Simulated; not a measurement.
## AlN: what the settings do to the optical spectrum

Aim: to see which settings the spectrum of AlN depends on, and what each costs.

Calculated with an electronic-structure code; DFT, PBE, plane-wave PAW, default files, scalar-relativistic, independent-particle optical response without local fields.

In doubt: masses and optical values from hybrid runs of this build are listed as unsure, which bears on optical spectra.

**1. The structure**

The structure is cubic, space group F-43m (No. 216). The conventional cell has a = 4.368 Å, b = 4.368 Å, c = 4.368 Å, α = 90.00°, β = 90.00°, γ = 90.00°. Nearest to Al lie 4 N at 1.89 Å. Nearest to N lie 4 Al at 1.89 Å. Farther neighbours and most contacts between anions are not listed.

**2. Spectrum**

The spectrum is a sum over vertical transitions between filled and empty bands at the fixed density, so many empty bands are needed.

The input, input.yaml:

```yaml
crystal:
  lattice:
    - [0.0, 2.1839935596, 2.1839935596]
    - [2.1839935596, 0.0, 2.1839935596]
    - [2.1839935596, 2.1839935596, 0.0]
  atoms:
    - { symbol: Al, position: [0.0, 0.0, 0.0] }
    - { symbol: "N", position: [0.25, 0.25, 0.25] }
kpoints:
  mp_grid: { grid: [9, 9, 9] }
scf:
  occupations: { method: fixed }
hamiltonian:
  xc: pbe
  pseudopotentials: { kind: paw }
output:
  optics:
    e_range: [0, 20]
    de: 0.05
    sigma: 0.1
    nscf_kmesh: { grid: [10, 10, 10] }
    bands: { spectra_wanted_up_to: 20 }
```

Run with:

```bash
dft run input.yaml --threads 4 --pin off --max-ram 8192MiB --backend cpu --events-out ev --progress --plain --runs-dir out
```

Numbers of over 12 decimals in the logs are rounded to 6 here.

The program printed:

```text
[...]
Crystal: 2 atoms, lattice volume = 20.835 Å³
Basis set: ecut = 420 eV, 411 PW (Γ)
Bands: 8, of which v1, the nominal top of the filled ones, is band 4 counted from 1 (3 counted from 0)
[...]
Space group: F-43m (ITA 216), of the structure as read, at distance tolerance 2.8e-5 Å
k-points: 35 of 729 (time reversal used)
[...]
preconditioner: auto → none  [insulator: Δε(μ)=3.511 eV  Ē_g=15.405 eV  n_scr=0 (ndim 8)  ℏωp=23.0 eV  f_vac=0.000  ε∞_Penn≈3.2]
[...]
SCF 1 converged in 6 iterations: F = -924.203489 eV  dr2 = 4.40e-12
[...]
SCF converged after 6 iterations
Free energy (F): -924.203489 eV
[...]
Fermi energy:    6.970758 eV
[...]
(head of the table of spectra)
# eps_inf(xx yy zz) = 4.726517 4.726517 4.726517
# eps_inf_bands = all
# eps_inf_summed_bands(xx yy zz) = 4.692795 4.692795 4.692795
# eps_inf_completed(xx yy zz) = 4.726517 4.726517 4.726517
# k_sum = mesh_cells
# eps2_relative_error = 0.0009
# eps_inf_relative_error = 0.0038
# f_sum_n_eff(xx yy zz) = 6.264909 6.264909 6.264909 of n_electrons = 8.000000
# f_sum_n_eff_momentum_only(xx yy zz) = 6.648515 6.648515 6.648515
# n_bands = 16
# n_bands_set_by = photon_energy
# valid_up_to_ev = 30.920630
# evaluated_top_ev = 50.000000
# all_electron_strengths = true
# band_completion = completed
# lanczos_steps = 8
# wanted_up_to_ev = 20.000000
# change_inside_cells = 0.0011 (estimated)
```

It took 1.4 s on 4 threads of Intel Xeon 6975P-C (Granite Rapids), shared host; peak memory 0.52 GiB.

Read-outs, printed or worked out from the files:

* electronic dielectric constant ε∞, mean over x, y and z (by symmetry where fewer were run): 4.727
* absorption onset, first axis (α over 10⁴ cm⁻¹, or the direct gap if that lies higher): 4.186 eV
* main peak of Im epsilon, first axis: 8.000 eV
* least direct gap on the mesh: 4.186 eV
* bands summed: 16
* spectra valid up to: 30.92 eV
* program's estimate of the k-sum error in Im epsilon: 0.09 %
* electrons in the f-sum: 6.265

The Im ε, any direction has structure finer than the step of the table below, so its rows give means over 0.5 eV, whole bins alone (the curve runs from 0 to 20 eV). Peaks (eV: height): 8.00: 8.89, 9.85: 5.22, 11.25: 7.26, 12.75: 6.47.

The Im ε, any direction by photon energy; means over each step:

```tsv
photon energy (eV)	Im ε, any direction
3.5	0
4.0	0.0365
4.5	0.579
5.0	1.19
5.5	2.90
6.0	4.13
6.5	5.43
7.0	7.36
7.5	7.65
8.0	8.19
8.5	4.34
9.0	2.87
9.5	4.65
10.0	4.70
10.5	4.33
11.0	5.86
11.5	5.90
12.0	5.70
12.5	5.97
13.0	5.19
13.5	3.35
14.0	2.96
14.5	2.76
15.0	1.88
15.5	1.33
16.0	1.12
16.5	0.982
17.0	0.820
17.5	0.714
18.0	0.567
18.5	0.418
19.0	0.376
19.5	0.373
```

**3. Base functional on a coarse mesh, 9×9×9**

To tell the functional's effect from that of the sum over k, the base functional is repeated as a sum at the points of a coarse mesh.

input.yaml, the sections that differ from step 2:

```yaml
kpoints:
  mp_grid: { grid: [7, 7, 7] }
scf:
  occupations: { method: fixed }
  n_extra_bands: 12
output:
  optics:
    e_range: [0, 12]
    de: 0.05
    sigma: 0.2
    nscf_kmesh: { grid: [9, 9, 9] }
    kdotp_interpolation: "off"
    bands: scf
# crystal, hamiltonian: as in step 2
```

The program printed:

```text
[...]
Crystal: 2 atoms, lattice volume = 20.835 Å³
Basis set: ecut = 420 eV, 411 PW (Γ)
Bands: 16, of which v1, the nominal top of the filled ones, is band 4 counted from 1 (3 counted from 0)
[...]
k-points: 20 of 343 (time reversal used)
[...]
SCF 1 converged in 6 iterations: F = -924.202934 eV  dr2 = 5.16e-12
[...]
SCF converged after 6 iterations
Free energy (F): -924.202934 eV
[...]
Fermi energy:    6.971359 eV
[...]
(head of the table of spectra)
# eps_inf(xx yy zz) = 4.701058 4.701058 4.701058
# eps_inf_bands = summed_by_request
# eps_inf_summed_bands(xx yy zz) = 4.701058 4.701058 4.701058
# k_sum = mesh_points (output.optics.kdotp_interpolation: off)
# eps_inf_relative_error = 0.0090
# f_sum_n_eff(xx yy zz) = 6.267559 6.267559 6.267559 of n_electrons = 8.000000
# f_sum_n_eff_momentum_only(xx yy zz) = 6.651015 6.651015 6.651015
# n_bands = 16
# valid_up_to_ev = 30.665958
# evaluated_top_ev = 50.500000
# all_electron_strengths = true
```

Wall time 0.71 s (4 threads); peak memory 0.32 GiB.

Numbers from this step:

| Property | Result |
| --- | --- |
| electronic dielectric constant ε∞, mean over x, y and z (by symmetry where fewer were run) | 4.701 |
| spectra valid up to | 30.67 eV |
| electrons in the f-sum | 6.268 |

The sum runs over mesh points 0.28 Å⁻¹ apart with no interpolation, so peaks are partly noise of the mesh and static values carry its error.

The runs together. Im ε against photon energy; read off at these points:

```tsv
photon energy (eV)	base run	base functional on a coarse mesh, 9×9×9
3.50	0	0
4.00	6.0e-4	0.247
4.50	0.604	0.0514
5.00	0.984	2.29
5.50	2.93	2.77
6.00	4.12	4.00
6.50	5.39	8.58
7.00	7.74	5.97
7.25	7.62	9.12
7.50	7.59	8.35
8.00	8.89	7.64
8.50	4.34	4.38
9.00	2.65	3.79
9.50	4.68	3.31
9.85	5.22	6.60
10.00	4.75	6.55
10.50	4.34	4.39
11.00	5.65	4.68
11.25	7.26	5.80
11.50	5.64	7.55
12.00	5.70	5.58
12.50	5.73	-
12.75	6.47	-
13.00	5.11	-
13.50	3.31	-
14.00	2.95	-
14.50	2.77	-
15.00	1.83	-
15.50	1.31	-
16.00	1.11	-
16.50	0.979	-
17.00	0.818	-
17.50	0.724	-
18.00	0.563	-
18.50	0.412	-
19.00	0.372	-
19.50	0.374	-
20.00	0.344	-
```

ε∞ goes from 4.73 to 4.70 and the least direct gap stays at 4.19 eV, in 49 % of the base run's time. The lines are 0.2 eV wide here and 0.1 eV there, which moves peaks by itself. This run lacks the estimate for the higher bands; the summed bands alone gave 4.69 in the other.

**4. Hybrid HSE06**

A hybrid functional mixes in exact exchange, which opens the gap towards quasiparticle values at a higher cost.

This step: DFT, HSE06, plane-wave PAW, default files, scalar-relativistic, independent-particle optical response without local fields.

input.yaml, as its differences from that of step 3:

```diff
@@ -14,3 +14,3 @@
 hamiltonian:
-  xc: pbe
+  xc: hse06
   pseudopotentials: { kind: paw }
@@ -22,3 +22,2 @@
     nscf_kmesh: { grid: [9, 9, 9] }
-    kdotp_interpolation: "off"
     bands: scf
```

The program printed:

```text
[...]
Crystal: 2 atoms, lattice volume = 20.835 Å³
Basis set: ecut = 420 eV, 411 PW (Γ)
Bands: 16, of which v1, the nominal top of the filled ones, is band 4 counted from 1 (3 counted from 0)
[...]
k-points: 20 of 343 (time reversal used)
[...]
SCF 3 converged in 5 iterations: F = -924.659678 eV  dr2 = 1.02e-12
[...]
Free energy (F): -924.659678 eV
[...]
Fermi energy:    6.037507 eV
[...]
(head of the table of spectra)
# eps_inf(xx yy zz) = 3.932203 3.932203 3.932203
# eps_inf_bands = summed_by_request
# eps_inf_summed_bands(xx yy zz) = 3.932203 3.932203 3.932203
# k_sum = mesh_points (a hybrid's exchange is known at the k-points alone)
# f_sum_n_eff(xx yy zz) = 7.042443 7.042443 7.042443 of n_electrons = 8.000000
# f_sum_n_eff_momentum_only(xx yy zz) = 5.889963 5.889963 5.889963
# n_bands = 16
# valid_up_to_ev = 21.040657
# evaluated_top_ev = 54.600000
# all_electron_strengths = true
```

Run time: 2.1 min. Hardware: 4 threads; peak memory 0.88 GiB.

This step gave:

```
electronic dielectric constant ε∞, mean over x, y and z (by symmetry where fewer were run) : 3.932
least direct gap on the mesh                                                               : 5.559 eV
spectra valid up to                                                                        : 21.04 eV
electrons in the f-sum                                                                     : 7.042
```

The sum runs over mesh points 0.28 Å⁻¹ apart with no interpolation, so peaks are partly noise of the mesh and static values carry its error.

The runs together. Table of Im ε by photon energy; read off at these points:

```tsv
photon energy (eV)	yardstick	hybrid HSE06
3.500	0	0
3.750	0.00507	0
4.000	0.247	0
4.250	0.529	0
4.500	0.0514	0
4.750	0.266	0
5.000	2.29	1.8e-4
5.250	2.66	0.0399
5.500	2.77	0.399
5.750	1.74	0.175
6.000	4.00	0.0175
6.250	4.74	0.715
6.500	8.58	2.26
6.750	4.45	2.15
7.000	5.97	1.81
7.250	9.12	1.85
7.500	8.35	3.52
7.750	7.69	4.24
7.950	7.94	7.37
8.000	7.64	7.27
8.250	6.15	3.62
8.500	4.38	4.94
8.750	3.28	8.10
9.000	3.79	6.94
9.250	3.20	6.47
9.500	3.31	6.91
9.750	5.59	6.03
9.950	6.85	4.73
10.000	6.55	4.44
10.250	3.17	2.61
10.500	4.39	3.69
10.750	5.12	3.09
10.850	5.56	2.95
11.000	4.68	2.86
11.250	5.80	3.77
11.450	7.59	5.38
11.500	7.55	5.68
11.750	6.06	5.37
12.000	5.58	3.26
```

Against “base functional on a coarse mesh, 9×9×9”: ε∞ goes from 4.70 to 3.93 and the least direct gap goes from 4.19 to 5.56 eV, at 175 times that run's time.

**5. Functional LDA**

The cell stays as it is, so only the potential changes with the functional.

This step: DFT, LDA, plane-wave PAW, default files, scalar-relativistic, independent-particle optical response without local fields.

The input, input.yaml:

```yaml
crystal:
  lattice:
    - [0.0, 2.1839935596, 2.1839935596]
    - [2.1839935596, 0.0, 2.1839935596]
    - [2.1839935596, 2.1839935596, 0.0]
  atoms:
    - { symbol: Al, position: [0.0, 0.0, 0.0] }
    - { symbol: "N", position: [0.25, 0.25, 0.25] }
kpoints:
  mp_grid: { grid: [9, 9, 9] }
scf:
  occupations: { method: fixed }
hamiltonian:
  xc: lda
  pseudopotentials: { kind: paw }
output:
  optics:
    e_range: [0, 20]
    de: 0.05
    sigma: 0.1
    nscf_kmesh: { grid: [10, 10, 10] }
    bands: { spectra_wanted_up_to: 20 }
```

The program printed:

```text
[...]
Crystal: 2 atoms, lattice volume = 20.835 Å³
Basis set: ecut = 420 eV, 411 PW (Γ)
Bands: 8, of which v1, the nominal top of the filled ones, is band 4 counted from 1 (3 counted from 0)
[...]
k-points: 35 of 729 (time reversal used)
[...]
SCF 1 converged in 7 iterations: F = -889.807729 eV  dr2 = 2.10e-13
[...]
SCF converged after 7 iterations
Free energy (F): -889.807729 eV
[...]
Fermi energy:    6.676008 eV
[...]
(head of the table of spectra)
# eps_inf(xx yy zz) = 4.794650 4.794650 4.794650
# eps_inf_bands = all
# eps_inf_summed_bands(xx yy zz) = 4.760306 4.760306 4.760306
# eps_inf_completed(xx yy zz) = 4.794650 4.794650 4.794650
# k_sum = mesh_cells
# eps2_relative_error = 0.0008
# eps_inf_relative_error = 0.0038
# f_sum_n_eff(xx yy zz) = 6.236965 6.236965 6.236965 of n_electrons = 8.000000
# f_sum_n_eff_momentum_only(xx yy zz) = 6.652797 6.652797 6.652797
# n_bands = 16
# n_bands_set_by = photon_energy
# valid_up_to_ev = 30.727358
# evaluated_top_ev = 49.500000
# all_electron_strengths = true
# band_completion = completed
# lanczos_steps = 8
# wanted_up_to_ev = 20.000000
# change_inside_cells = 0.0012 (estimated)
```

It took 1.5 s on 4 threads; peak memory 0.52 GiB.

This step gave:

| Property | Result |
| --- | --- |
| electronic dielectric constant ε∞, mean over x, y and z (by symmetry where fewer were run) | 4.795 |
| absorption onset, first axis (α over 10⁴ cm⁻¹, or the direct gap if that lies higher) | 4.229 eV |
| main peak of Im epsilon, first axis | 7.926 eV |
| least direct gap on the mesh | 4.229 eV |
| spectra valid up to | 30.73 eV |
| program's estimate of the k-sum error in Im epsilon | 0.08 % |
| electrons in the f-sum | 6.237 |

The Im ε has structure finer than the step of the table below, so its rows give means over 0.5 eV, whole bins alone (the curve runs from 0 to 20 eV). Peaks (eV: height): base run 8.00: 8.89, 9.85: 5.22, 11.25: 7.26, 12.75: 6.47; functional LDA 7.95: 9.17, 9.75: 5.39, 11.10: 7.51, 12.55: 6.77.

The runs together. The Im ε by photon energy; means over each step:

```tsv
photon energy (eV)	base run	functional LDA
3.5	0	0
4.0	0.0365	0.0187
4.5	0.579	0.533
5.0	1.19	1.33
5.5	2.90	3.08
6.0	4.13	4.32
6.5	5.43	5.69
7.0	7.36	7.68
7.5	7.65	8.05
8.0	8.19	8.12
8.5	4.34	3.77
9.0	2.87	3.22
9.5	4.65	4.98
10.0	4.70	4.69
10.5	4.33	5.01
11.0	5.86	6.63
11.5	5.90	5.53
12.0	5.70	5.96
12.5	5.97	6.28
13.0	5.19	4.27
13.5	3.35	3.08
14.0	2.96	2.88
14.5	2.76	2.59
15.0	1.88	1.66
15.5	1.33	1.24
16.0	1.12	1.08
16.5	0.982	0.923
17.0	0.820	0.774
17.5	0.714	0.681
18.0	0.567	0.503
18.5	0.418	0.389
19.0	0.376	0.378
19.5	0.373	0.363
```

ε∞ goes from 4.73 to 4.79, the least direct gap goes from 4.19 to 4.23 eV, the onset goes from 4.19 to 4.23 eV and the main peak goes from 8.00 to 7.93 eV, at about the same cost.

**6. Functional r2SCAN**

r2SCAN is a meta-GGA; through the kinetic-energy density it tends to open gaps somewhat over a GGA.

This step: DFT, r2SCAN, plane-wave PAW, default files, scalar-relativistic, independent-particle optical response without local fields.

input.yaml, as its differences from that of step 5:

```diff
@@ -13,3 +13,3 @@
 hamiltonian:
-  xc: lda
+  xc: r2scan
   pseudopotentials: { kind: paw }
```

The program printed:

```text
[...]
Crystal: 2 atoms, lattice volume = 20.835 Å³
Basis set: ecut = 500 eV, 531 PW (Γ), exchange–correlation on 96×96×96 points (64 copies of the dense FFT grid, shifted against one another)
Bands: 8, of which v1, the nominal top of the filled ones, is band 4 counted from 1 (3 counted from 0)
[...]
k-points: 35 of 729 (time reversal used)
[...]
SCF 1 converged in 9 iterations: F = -928.437157 eV  dr2 = 1.50e-12
[...]
SCF converged after 9 iterations
Free energy (F): -928.437157 eV
[...]
Fermi energy:    6.703691 eV
[...]
(head of the table of spectra)
# eps_inf(xx yy zz) = 4.248397 4.248397 4.248397
# eps_inf_bands = all
# eps_inf_summed_bands(xx yy zz) = 4.216717 4.216717 4.216717
# eps_inf_completed(xx yy zz) = 4.248397 4.248397 4.248397
# k_sum = mesh_cells
# eps2_relative_error = 0.0009
# eps_inf_relative_error = 0.0039
# f_sum_n_eff(xx yy zz) = 6.614865 6.614865 6.614865 of n_electrons = 8.000000
# f_sum_n_eff_momentum_only(xx yy zz) = 6.366173 6.366173 6.366173
# n_bands = 16
# n_bands_set_by = photon_energy
# valid_up_to_ev = 32.499878
# evaluated_top_ev = 52.600000
# all_electron_strengths = true
# band_completion = completed
# lanczos_steps = 7
# wanted_up_to_ev = 20.000000
# change_inside_cells = 0.0007 (estimated)
```

It took 2.1 s on 4 threads; peak memory 0.57 GiB.

This step gave:

- electronic dielectric constant ε∞, mean over x, y and z (by symmetry where fewer were run): 4.248
- absorption onset, first axis (α over 10⁴ cm⁻¹, or the direct gap if that lies higher): 4.853 eV
- main peak of Im epsilon, first axis: 8.760 eV
- least direct gap on the mesh: 4.853 eV
- spectra valid up to: 32.50 eV
- program's estimate of the k-sum error in Im epsilon: 0.09 %
- electrons in the f-sum: 6.615

The Im ε has structure finer than the step of the table below, so its rows give means over 1 eV, whole bins alone (the curve runs from 0 to 20 eV). Peaks (eV: height): base run 8.0: 8.89, 9.8: 5.22, 11.2: 7.26, 12.8: 6.47; functional r2SCAN 8.8: 8.08, 10.7: 4.63, 12.2: 6.64.

The runs together. Im ε against photon energy; means over each step:

```tsv
photon energy (eV)	base run	functional r2SCAN
3	0	0
4	0.132	0
5	1.41	0.325
6	4.14	2.01
7	7.03	4.37
8	7.35	6.69
9	3.42	5.89
10	4.52	3.40
11	5.74	4.03
12	5.62	5.43
13	5.03	5.42
14	2.97	4.60
15	1.95	2.91
16	1.13	1.85
17	0.826	1.15
18	0.568	0.856
19	0.382	0.585
```

ε∞ goes from 4.73 to 4.25, the least direct gap goes from 4.19 to 4.85 eV, the onset goes from 4.19 to 4.85 eV and the main peak goes from 8.00 to 8.76 eV, at 1.4 times the base run's time.

**7. Static response with local fields, r2SCAN**

A static field by perturbation theory: the induced potential is included, and the Born charges come with it.

This step: DFT, r2SCAN, plane-wave PAW, default files, scalar-relativistic, static field response by perturbation theory with local fields.

input.yaml, the sections that differ from step 6:

```yaml
dielectric: {}
# crystal, kpoints, scf, hamiltonian: as in step 6
# output: removed
```

The program printed:

```text
[...]
Crystal: 2 atoms, lattice volume = 20.835 Å³
Basis set: ecut = 500 eV, 531 PW (Γ), exchange–correlation on 96×96×96 points (64 copies of the dense FFT grid, shifted against one another)
Bands: 8, of which v1, the nominal top of the filled ones, is band 4 counted from 1 (3 counted from 0)
[...]
k-points: 125 of 729 (irreducible under 4 space group operations, time reversal used)
[...]
SCF 1 converged in 8 iterations: F = -928.437157 eV  dr2 = 8.96e-11
[...]
DFPT response loops at Γ: preconditioner auto → none (the input reference at scf.mixing.eps_inf says where Resta's filter doesn't serve); β = 0.50; Broyden in place of MSR1
[...]
Bands: 5, of which v1, the nominal top of the filled ones, is band 4 counted from 1 (3 counted from 0)
k-points: 110 of 1000 (irreducible under 6 space group operations, time reversal used)
[...]
SCF 1 converged in 2 iterations: F = -928.436521 eV  dr2 = 8.32e-8
[...]
SCF converged after 8 iterations
Free energy (F): -928.437157 eV
[...]
Fermi energy:    6.703683 eV
[...]
ε∞ (high-frequency dielectric tensor):
[...]
solved inside a basis spanned on kpoints, on 10×10×10 k-points, its susceptibility summed on 14×14×14: ε∞ is read to err by 1.1e-2, Z* by 8.2e-3 e (field_mesh: kpoints solves on kpoints); Z* is corrected for what the basis lacks
```

The job ended after 6.4 s (4 threads; peak memory 0.64 GiB; 23 s of CPU time).

Numbers from this step:

```
electronic dielectric constant ε∞, mean over x, y and z (by symmetry where fewer were run) : 4.254
```

ε∞ with local fields:

```
4.25 0.00 0.00
0.00 4.25 0.00
0.00 0.00 4.25
```

Diagonal elements. Born, by row:

```tsv
atom	Z*xx (e)	Z*yy (e)	Z*zz (e)
Al1	2.544	2.544	2.544
N2	-2.544	-2.544	-2.544
```

The ε∞ with local fields is isotropic, 4.25.

**8. Cost and result**

Missteps, static runs and runs along another axis are left out of this table.

Times are for 4 threads of Intel Xeon 6975P-C (Granite Rapids), shared host. The runs compared:

```tsv
no.	run	electronic dielectric constant ε∞, mean over x, y and z (by symmetry where fewer were run)	least direct gap on the mesh (eV)	time	memory (GiB)
1	spectrum	4.727	4.186	1.4 s	0.52
2	base functional on a coarse mesh, 9×9×9 (k not converged)	4.701	4.186	0.71 s	0.32
3	hybrid HSE06 (k not converged)	3.932	5.559	2.1 min	0.88
4	functional LDA	4.795	4.229	1.5 s	0.52
5	functional r2SCAN	4.248	4.853	2.1 s	0.57
```

**9. What came out**

| Item | Value |
| --- | --- |
| electronic dielectric constant ε∞, mean over x, y and z (by symmetry where fewer were run) (independent particles) | 4.73 |
| absorption onset, first axis (α over 10⁴ cm⁻¹, or the direct gap if that lies higher) | 4.19 eV |
| main peak of Im epsilon, first axis | 8.00 eV |
| electronic dielectric constant ε∞, mean over x, y and z (by symmetry where fewer were run) (static response with local fields, r2SCAN) | 4.25 |

**Reading.** ε∞ moves most in “hybrid HSE06, against base functional on a coarse mesh, 9×9×9” (-16 %), “functional r2SCAN” (-10 %) and “functional LDA” (+1 %). Absorption passes 10⁴ cm⁻¹ from the direct gap on, 4.19 eV, in the ultraviolet, so the visible is passed. Across the runs of step 8 the electronic dielectric constant ε∞, mean over x, y and z (by symmetry where fewer were run) runs from 3.93 (hybrid HSE06 (k not converged)) to 4.79 (functional LDA), while the wall time spans a factor of 175. In the base spectrum excitons and phonon-assisted transitions are missing, and so are local fields; PBE gaps are as a rule too small, which pulls the onset down and ε∞ up. In the base run ε includes the program's bounded estimate of what the bands above those summed add.

[Logs are printed without paths, hosts, clocks, repeated set-up lines and the standing remarks that a program may print on its own settings, such as how far it seeks lower states.]

[Hosts, paths, dates, database ids (printed as entryN), source tags and the programs' standing remarks are cut or masked in the printed files.]
